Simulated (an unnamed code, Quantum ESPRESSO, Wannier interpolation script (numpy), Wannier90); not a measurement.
# AgI: intrinsic spin Hall effect

Wanted: a Wannier model of AgI with spin–orbit coupling and its spin Hall conductivity.

Calculated with the unnamed code; PBE, plane waves, spinors with spin–orbit coupling; Wannier interpolation.

The database entry behind the starting cell differs from later determinations by our own check (about 0.3 % short), so it need not match the best structure at ambient conditions.

## Step 1: The starting structure

It takes space group F-43m (No. 216, cubic). Conventional cell: a = 6.473 Å, b = 6.473 Å, c = 6.473 Å, α = 90.00°, β = 90.00°, γ = 90.00°. Nearest to Ag lie 4 I at 2.80 Å. I has 4 Ag at 2.80 Å nearest. Farther neighbours and most contacts between anions are not listed.

The cell is taken from the Crystallography Open Database. 

## Step 2: Self-consistent run

A spin Hall current needs spin–orbit coupling here, so the states are spinors from the start. The run fixes the density and the energy scale for the windows of the Wannier step. A path through the zone is solved too, as a test for the model.

Input file input.yaml:

```yaml
crystal:
  lattice:
    - [0.0, 3.2365, 3.2365]
    - [3.2365, 0.0, 3.2365]
    - [3.2365, 3.2365, 0.0]
  atoms:
    - { symbol: Ag, position: [0.0, 0.0, 0.0] }
    - { symbol: I, position: [0.25, 0.25, 0.25] }
kpoints:
  mp_grid: { grid: [6, 6, 6] }
  band_path:
    path:
      - [0.0, 0.0, 0.0]
      - [-0.5, -0.5, 0.0]
      - [-0.375, -0.375, 0.25]
      - [-0.375, 0.0, 0.375]
      - [0.0, 0.0, 0.0]
      - [0.0, 0.0, 0.5]
    npoints: 15
scf:
  occupations: { method: fermi_dirac, width: 0.05 }
  n_extra_bands: 4
  max_iter: 120
hamiltonian:
  xc: pbe
  pseudopotentials: { kind: nc_fr }
magnetization:
  noncollinear: true
  spin_orbit: true
basis:
  ecutwfc: 890.0
output:
  write_bands: true
  eigenvalues: true
checkpoint:
  write: ck
```

Command:

```bash
> dft run input.yaml --threads 2 --pin off --max-ram 6144MiB --backend cpu --events-out ev --progress --plain --runs-dir out
```

Numbers of over 12 decimals in the logs are rounded to 6 here.

Log:

```text
Warning: basis.ecutwfc = 890 eV is below the records' recommended 1115.666836 eV, and the density's cutoff is lower with it unless basis.ecutrho_ratio is high enough to keep the records' density cutoff: compare with a run at a higher cutoff
scf.n_extra_bands = 4 over 26 filled bands (N_el = 26.0): the run solves 30 bands
Engine: dft, aarch64-unknown-linux-gnu
Pseudopotentials: kind: nc_fr
Pseudopotential: Ag, nc_fr, valence charge 19, recommended cutoff 1115.666836 eV (normal), Ag.nc_fr.paw (PseudoDojo's, or run here from an input of PseudoDojo's: the run reads no file of this project's for it)
Pseudopotential: I, nc_fr, valence charge 7, recommended cutoff 952.398519 eV (normal), I.nc_fr.paw (PseudoDojo's, or run here from an input of PseudoDojo's: the run reads no file of this project's for it)
Functional definition: PBE
  parameter kappa = 0.804
  parameter beta = 0.066725
  exchange = pbe_x(kappa = kappa, mu = beta*pi^2/3)
  correlation = pbe_c(beta = beta)
non-collinear run that drives no moment, with spin-orbit: no starting moment large enough to seed its density (crystal.atoms[].spin), no starting occupations that ask for one, no magnetisation constraint and no magnetic field, so the semilocal B_xc is pinned to zero
Crystal: 2 atoms, lattice volume = 67.804 Å³
Basis set: ecut = 890 eV, 4015 PW (Γ)
Bands: 30, of which v1, the nominal top of the filled ones, is band 26 counted from 1 (25 counted from 0)
Symmetry: 24 space group operations + 24 with time reversal
Magnetic group: BNS 216.75 (UNI 1577), of the structure as read, at distance tolerance 4.1e-5 Å
k-points: 16 of 216 (time reversal used)
Projection manifold: j_resolved (fully-relativistic pseudo-atomic orbitals)
Non-local potential: Ag, projectors of the file, l = 0: 2, l = 1: 4, l = 2: 4
Non-local potential: I, projectors of the file, l = 0: 2, l = 1: 4, l = 2: 4, l = 3: 4
Initial density: superposition of atomic densities (chi_scale 0.1, normalization cell, long waves kept (reshape's long-wave potential 0.00 eV rms))
Initial wavefunctions: pseudopotential atomic-orbital guess
Functional: x = pbe(κ = 0.804, μ = 0.219515), c = pbe(β = 0.066725)
SCF iter   1: F=—  HF=-4570.722441 eV  |F-HF|=—  |Δ(HF+E_count)|=         —  Δρ=2.44e-2  dr2=4.50e-1  dr2_m=0.00e0 (ungated)  ethr=3.10e-3  |M|=0.00e0 ∫|m|=0.00e0 μB  |m|>n=0.0e0 m-floor=0.0e0 τ_xc=0.0e0  β_m=0.30  ⟨swp⟩=10.6  Hψ=2883  notcnv=0
preconditioner: auto → none  [insulator: Δε(μ)=1.076 eV  Ē_g=8.666 eV  σ=0.050 eV  W_gap=1.00  n_scr=14 (ndim 8)  ℏωp=19.1 eV  f_vac=0.114  D(μ)=0.00/eV (n_scr^D=0)  ε∞_Penn≈5.9]
SCF iter   2: F=—  HF=-4570.596569 eV  |F-HF|=—  |Δ(HF+E_count)|=   1.26e-1  Δρ=8.41e-3  dr2=3.44e-2  dr2_m=0.00e0 (ungated)  ethr=1.73e-3  |M|=0.00e0 ∫|m|=0.00e0 μB  |m|>n=0.0e0 m-floor=0.0e0 τ_xc=0.0e0  β_m=0.34  ⟨swp⟩=3.1  Hψ=899  notcnv=0
SCF iter   3: F=—  HF=-4570.593075 eV  |F-HF|=—  |Δ(HF+E_count)|=   3.49e-3  Δρ=4.75e-3  dr2=8.65e-3  dr2_m=0.00e0 (ungated)  ethr=1.32e-4  |M|=0.00e0 ∫|m|=0.00e0 μB  |m|>n=0.0e0 m-floor=0.0e0 τ_xc=0.0e0  β_m=0.53  ⟨swp⟩=2.8  Hψ=845  notcnv=0
SCF iter   4: F=—  HF=-4570.593527 eV  |F-HF|=—  |Δ(HF+E_count)|=   4.52e-4  Δρ=7.79e-4  dr2=1.88e-4  dr2_m=0.00e0 (ungated)  ethr=3.33e-5  |M|=0.00e0 ∫|m|=0.00e0 μB  |m|>n=0.0e0 m-floor=0.0e0 τ_xc=0.0e0  β_m=0.58  ⟨swp⟩=2.5  Hψ=837  notcnv=0
SCF iter   5: F=—  HF=-4570.593593 eV  |F-HF|=—  |Δ(HF+E_count)|=   6.55e-5  Δρ=1.51e-4  dr2=8.29e-6  dr2_m=0.00e0 (ungated)  ethr=7.24e-7  |M|=0.00e0 ∫|m|=0.00e0 μB  |m|>n=0.0e0 m-floor=0.0e0 τ_xc=0.0e0  β_m=0.76  ⟨swp⟩=2.1  Hψ=834  notcnv=0
SCF iter   6: F=—  HF=-4570.593472 eV  |F-HF|=—  |Δ(HF+E_count)|=   1.21e-4  Δρ=3.18e-5  dr2=6.94e-7  dr2_m=0.00e0 (ungated)  ethr=3.19e-8  |M|=0.00e0 ∫|m|=0.00e0 μB  |m|>n=0.0e0 m-floor=0.0e0 τ_xc=0.0e0  β_m=0.78  ⟨swp⟩=2.1  Hψ=819  notcnv=0
SCF iter   7: F=-4570.593472 eV  HF=-4570.593472 eV  |F-HF|=2.57e-9  |Δ(HF+E_count)|=   1.11e-7  Δρ=3.66e-6  dr2=4.93e-9  dr2_m=0.00e0 (ungated)  ethr=3.85e-10  |M|=0.00e0 ∫|m|=0.00e0 μB  |m|>n=0.0e0 m-floor=0.0e0 τ_xc=0.0e0  ⟨swp⟩=7.1  Hψ=1891  notcnv=0
SCF 1 converged in 7 iterations: F = -4570.593472 eV  dr2 = 4.93e-9
NSCF: frozen V_eff on 76 k-points
SCF converged after 7 iterations
Magnetization: |M| = 0.0000 μB,  M = (+0.0000, +0.0000, +0.0000) μB
Absolute magnetization: 0.0000 μB (∫|m|)
  site 0: m = (+0.0000, +0.0000, +0.0000) μB, |m| = 0.0000 μB  (R = 1.16 Å)
  site 1: m = (+0.0000, +0.0000, +0.0000) μB, |m| = 0.0000 μB  (R = 1.16 Å)
Free energy (F): -4570.593472 eV
Harris-Foulkes:  -4570.593472 eV  (|F-HF|=2.57e-9)
Internal energy: -4570.593471 eV  (E = F + TS)
E sigma→0 (E₀):  -4570.593472 eV
Entropy (-TS):   -0.000000 eV (-0.000 meV/atom)
Fermi energy:    6.587044 eV
--- Per-component energies (eV) ---
  E_band       = -428.412942
  E_kinetic    = 1533.022176
  E_local      = -4725.548047  (includes V_loc(G=0)·N_el)
  E_nonlocal   = -0.498505
  E_hartree    = 1689.904209
  E_xc         = -739.339583
  E_vxc        = -615.193530  (∫ρ·V_xc dr)
  E_ewald      = -2328.133723
  E_smearing   = -0.000000  (= −TS)
  E_closure    = 0.000000  (closes the sum)
  Σ components = -4570.593472   (vs F -4570.593472, Δ=0.00e0)
--- Band table (eV; the first three rows and the last of 16) ---
  k-point 0: bands = [... 22 lower, 6.0121, 6.0121, 6.0121, 6.0121, 7.1235, 7.1235, 11.3414, 11.3414]
  k-point 1: bands = [... 22 lower, 5.4474, 5.4474, 5.7744, 5.8386, 8.0220, 8.0220, 11.2739, 11.2739]
  k-point 2: bands = [... 22 lower, 5.0659, 5.0659, 5.3813, 5.4523, 8.5272, 8.5272, 11.9715, 11.9715]
  k-point 15: bands = [... 22 lower, 3.6529, 3.7042, 4.1492, 4.1665, 10.1059, 10.3436, 10.3492, 10.3831]
```

Run time: 28 s. Hardware: 2 threads of Arm Neoverse V2, shared host; peak memory 0.68 GiB; 55 s of CPU time.

Numbers from this step:

* Fermi energy: 6.587 eV
* gap, the smaller of mesh and path: 1.111 eV

The run, held to time reversal, converged; its Fermi energy lies at 6.59 eV on this program's zero.

The cutoff lies under the one recommended for these potentials, to save time; total energies need not be converged at it.

## Step 3: Overlaps and projections

The dense sums are done on a tight-binding model made from this coarse mesh. The frozen window covers the Fermi energy, where the model has to be best; the outer window reaches high to give the trial orbitals states to project on.

Trial orbitals: Ag 5s, Ag 4d, I 5s and I 5p (20 spinor functions). The windows are counted from 6.57 eV, midway between the highest filled and the lowest empty state of the run before: outer to 10.0 eV above it, frozen to 0.2 eV.

input.yaml, the sections that differ from step 2:

```yaml
kpoints:
  mp_grid: { grid: [6, 6, 6] }
checkpoint:
  read: ck
  post_process_only: true
output:
  wannier:
    kmesh: [4, 4, 4]
    projections:
      - { species: Ag, l: s, shell: 5 }
      - { species: Ag, l: d, shell: 4 }
      - { species: I, l: s, shell: 5 }
      - { species: I, l: p, shell: 5 }
    seedname: w
    disentanglement: { window: [-7.22, 16.57], frozen_window: [-7.22, 6.77] }
# crystal, scf, hamiltonian, magnetization, basis: as in step 2
```

Log:

```text
[...]
Crystal: 2 atoms, lattice volume = 67.804 Å³
Basis set: ecut = 890 eV, 4015 PW (Γ)
Bands: 30, of which v1, the nominal top of the filled ones, is band 26 counted from 1 (25 counted from 0)
[... 1 set-up line left out ...]
[...]
k-points: 16 of 216 (time reversal used)
Projection manifold: j_resolved (fully-relativistic pseudo-atomic orbitals)
[...]
Stability of the state it starts from, as read at its close in the noncollinear treatment: not read negative (Ritz values of 1 − χ₀K, real part plus size of imaginary part, from 0.93 to 1.2, by its mixing steps under the symmetry group of the SCF that read it)
[...]
NSCF: frozen V_eff on 16 k-points
SCF 1: post-processed at a frozen density
[...]
WARN: eigensolver did not converge (k=0): 2 band(s) unlocked after 20 sweeps at ethr=1.60e-12 eV (storage-precision floor; scheduled 1.00e-12 eV) (lowest unlocked band 28, counted from 0; max residual 7.13e-3 eV among the unlocked bands, 7.13e-3 eV over every band; other slots of this pass that fall short are told together in one closing line; warning suppressed until the next SCF loop or pass starts)
WARN: eigensolver did not converge in 5 slots of this pass, the one above among them; of largest residual over every band (k=0): 2 band(s) unlocked (lowest unlocked band 28, counted from 0; max residual 7.13e-3 eV among the unlocked bands, 7.13e-3 eV over every band); of lowest unlocked band (k=0): band 28
the Wannier pass solved 10 of the 64 points of its mesh, and has the states at the others by symmetry: states obtained by the crystal's operations at points that were solved too leave a residual of 5.80e-13 eV (read by the count's bands and the next), within 5.56e-6 eV
[...]
post-processed at a frozen density (a non-self-consistent diagonalisation pass)
Frozen density: held to its close (this run's Kohn–Sham map moves it by 1.006 times the closing residual that it is held to, a close tighter than 2.5e-8 e/Å³ being held as that figure; up to 4 times is held)
Magnetization: |M| = 0.0000 μB,  M = (+0.0000, +0.0000, +0.0000) μB
Absolute magnetization: 0.0000 μB (∫|m|)
  site 0: m = (+0.0000, +0.0000, +0.0000) μB, |m| = 0.0000 μB  (R = 1.16 Å)
  site 1: m = (+0.0000, +0.0000, +0.0000) μB, |m| = 0.0000 μB  (R = 1.16 Å)
Free energy (F): -4570.593472 eV
[...]
Internal energy: -4570.593471 eV  (E = F + TS)
E sigma→0 (E₀):  -4570.593472 eV
Entropy (-TS):   -0.000000 eV (-0.000 meV/atom)
Fermi energy:    6.587044 eV
[...]
--- Band table (eV; the first three rows and the last of 16) ---
  k-point 0: bands = [... 22 lower, 6.0121, 6.0121, 6.0121, 6.0121, 7.1235, 7.1235, 11.3414, 11.3414]
  k-point 1: bands = [... 22 lower, 5.4474, 5.4474, 5.7744, 5.8386, 8.0220, 8.0220, 11.2739, 11.2739]
  k-point 2: bands = [... 22 lower, 5.0659, 5.0659, 5.3813, 5.4523, 8.5272, 8.5272, 11.9715, 11.9715]
  k-point 15: bands = [... 22 lower, 3.6529, 3.7042, 4.1492, 4.1665, 10.1059, 10.3436, 10.3492, 10.3831]
```

Wall time 25 s (2 threads); peak memory 0.66 GiB.

The run warns that some states missed the solver's threshold; the test on the path below shows whether that reached the model.

The run wrote the overlaps, projections and energies for the next step.

## Step 4: Interpolation on dense meshes

The spin Berry curvature peaks sharply where spin–orbit coupling splits states near the Fermi energy, so the sum is repeated on finer meshes, and a temperature smooths the occupation step.

A script picks the subspace from the projections, lowers the spread by a short descent, and takes spin and orbital operators from the orthonormalised projections. Pairs of states closer than 0.02 eV are damped in the spin and orbital sums (the key broadening serves the optics alone). Meshes are rounded to multiples of the Wannier mesh, and the results are averaged over the point group, which imposes its zeros and equalities. The tops of the windows are set anew from the energies on the Wannier mesh. 

Input file berry.in:

```
seed = w
model = projections
fermi_energy = 6.56779
temperature = 300
threads = 2
meshes = 28 28 28  56 56 56  84 84 84
reduce_mesh = true
outer_window = -7.22 15.15
frozen_window = -7.22 7.02
subspace_iterations = 15
spread_steps = 150
start = atomic
broadening = 0.05
plane = -0.0 -0.5 -0.5  0 1 0  0 0 1
plane_points = 61
bands_file = bands.tsv
path = 0 0 0  -0.5 -0.5 0  -0.375 -0.375 0.25  -0.375 0 0.375  0 0 0  0 0 0.5
check_window = 1.01
```

Command:

```bash
> python berry.py berry.in
```

Log:

```text
Wannier interpolation of Berry-phase quantities

 bands 40, functions 20, k-points 64 (4 4 4), neighbours 8
 states in the outer window: 24 to 30; frozen: 18 to 18
 subspace: Omega_I = 22.8226 A^2 after 15 iterations; least singular value of the projections 4.98e-01; spread descent 14 steps; share on the trial orbitals 0.9933
 total spread 28.7782 A^2
   n      centre (A)                     spread (A^2)
   1    0.0000    0.0000    0.0000     2.9196
   2    0.0000    0.0000    0.0000     2.9196
   3    0.0000    0.0000    0.0000     0.7343
   4    0.0000    0.0000    0.0000     0.7343
   5    0.0000    0.0000    0.0000     0.7593
   6    0.0000    0.0000    0.0000     0.7593
[...]
sums are averaged over 48 operations of the point group (24 with time reversal)

 bands on the path within 1.01 eV of the Fermi level: miss against the run's own, r.m.s. 99.6 meV, largest 246 meV (146 levels)
 model ready after 1 s

 anomalous Hall conductivity at the Fermi level (S/cm)
   mesh            T = 0: yz          zx          xy    |  T: yz          zx          xy       seconds   points summed
   28   28   28          0.0         0.0         0.0  |         0.0         0.0         0.0       7.6     21952
   56   56   56          0.0         0.0         0.0  |         0.0         0.0         0.0       2.4      6656
   84   84   84          0.0         0.0         0.0  |         0.0         0.0         0.0       6.3     18304
 mesh 28 28 28: spin Hall z:xy x:yz y:zx      -7.5      -7.5      -7.5; orbital     -77.1     -77.1     -77.1; Nernst   0.000   0.000   0.000
 mesh 56 56 56: spin Hall z:xy x:yz y:zx      -7.5      -7.5      -7.5; orbital     -77.1     -77.1     -77.1; Nernst   0.000   0.000   0.000
 mesh 84 84 84: spin Hall z:xy x:yz y:zx      -7.5      -7.5      -7.5; orbital     -77.1     -77.1     -77.1; Nernst   0.000   0.000   0.000
 largest part removed by the averaging on the shifted mesh 28 28 28 (noise of model and mesh): ahc 0, shc 0, ohc 0

 at the Fermi level, T = 300 K: states below 18.000, density of states 0.000 /eV a cell
[...]
plasma energies xx yy zz (eV):    0.000    0.000    0.000
[...]
spin Hall conductivity ((hbar/e) S/cm); rows current, columns field
   x         0.0        0.0        0.0
             0.0        0.0       -7.5
             0.0        7.5        0.0
   y         0.0        0.0        7.5
             0.0        0.0        0.0
            -7.5        0.0        0.0
   z         0.0       -7.5        0.0
             7.5        0.0        0.0
             0.0        0.0        0.0
 orbital (atom-centred) Hall conductivity ((hbar/e) S/cm); rows current, columns field
   x         0.0        0.0        0.0
             0.0        0.0      -77.1
             0.0       77.1        0.0
   y         0.0        0.0       77.1
             0.0        0.0        0.0
           -77.1        0.0        0.0
   z         0.0      -77.1        0.0
            77.1        0.0        0.0
             0.0        0.0        0.0
[...]
curvature map on 61 x 61 points: largest |Omega| x y z (A^2)        0.0        1.2        1.2

 done after 18 s
```

Run time: 19 s. Hardware: 2 threads; peak memory 0.15 GiB.

The model misses the run's bands near the Fermi energy by more than 50 meV r.m.s. or 400 meV, so its sums are not taken as properties.

Read from the output:

```yaml
least_singular_value_of_the_projections: 0.4982
miss_along_the_path_near_the_fermi_energy_r_m_s: 0.09956 eV
miss_along_the_path_near_the_fermi_energy_largest: 0.2457 eV
```

## Step 5: What came out

```yaml
hall_conductivities: none obtained
```

No Hall value is taken from this chain: the model missed its limits, as told above.

[Logs and program files are shortened in this print: banners, set-up blocks, solver, clock and traceback lines can be left out without a mark of their own.]

[Logs are printed without paths, hosts, clocks, repeated set-up lines and the standing remarks that a program may print on its own settings, such as how far it seeks lower states.]

[Hosts, paths, dates, database ids (printed as entryN), source tags and the programs' standing remarks are cut or masked in the printed files.]

[Where a cell is said to come from a database of computed structures, the database is the Materials Project.]

[Lattice constants of own cells that a recipe calls measured were typed without a cited source.]

[This study's Quantum ESPRESSO runs used version 7.5.]
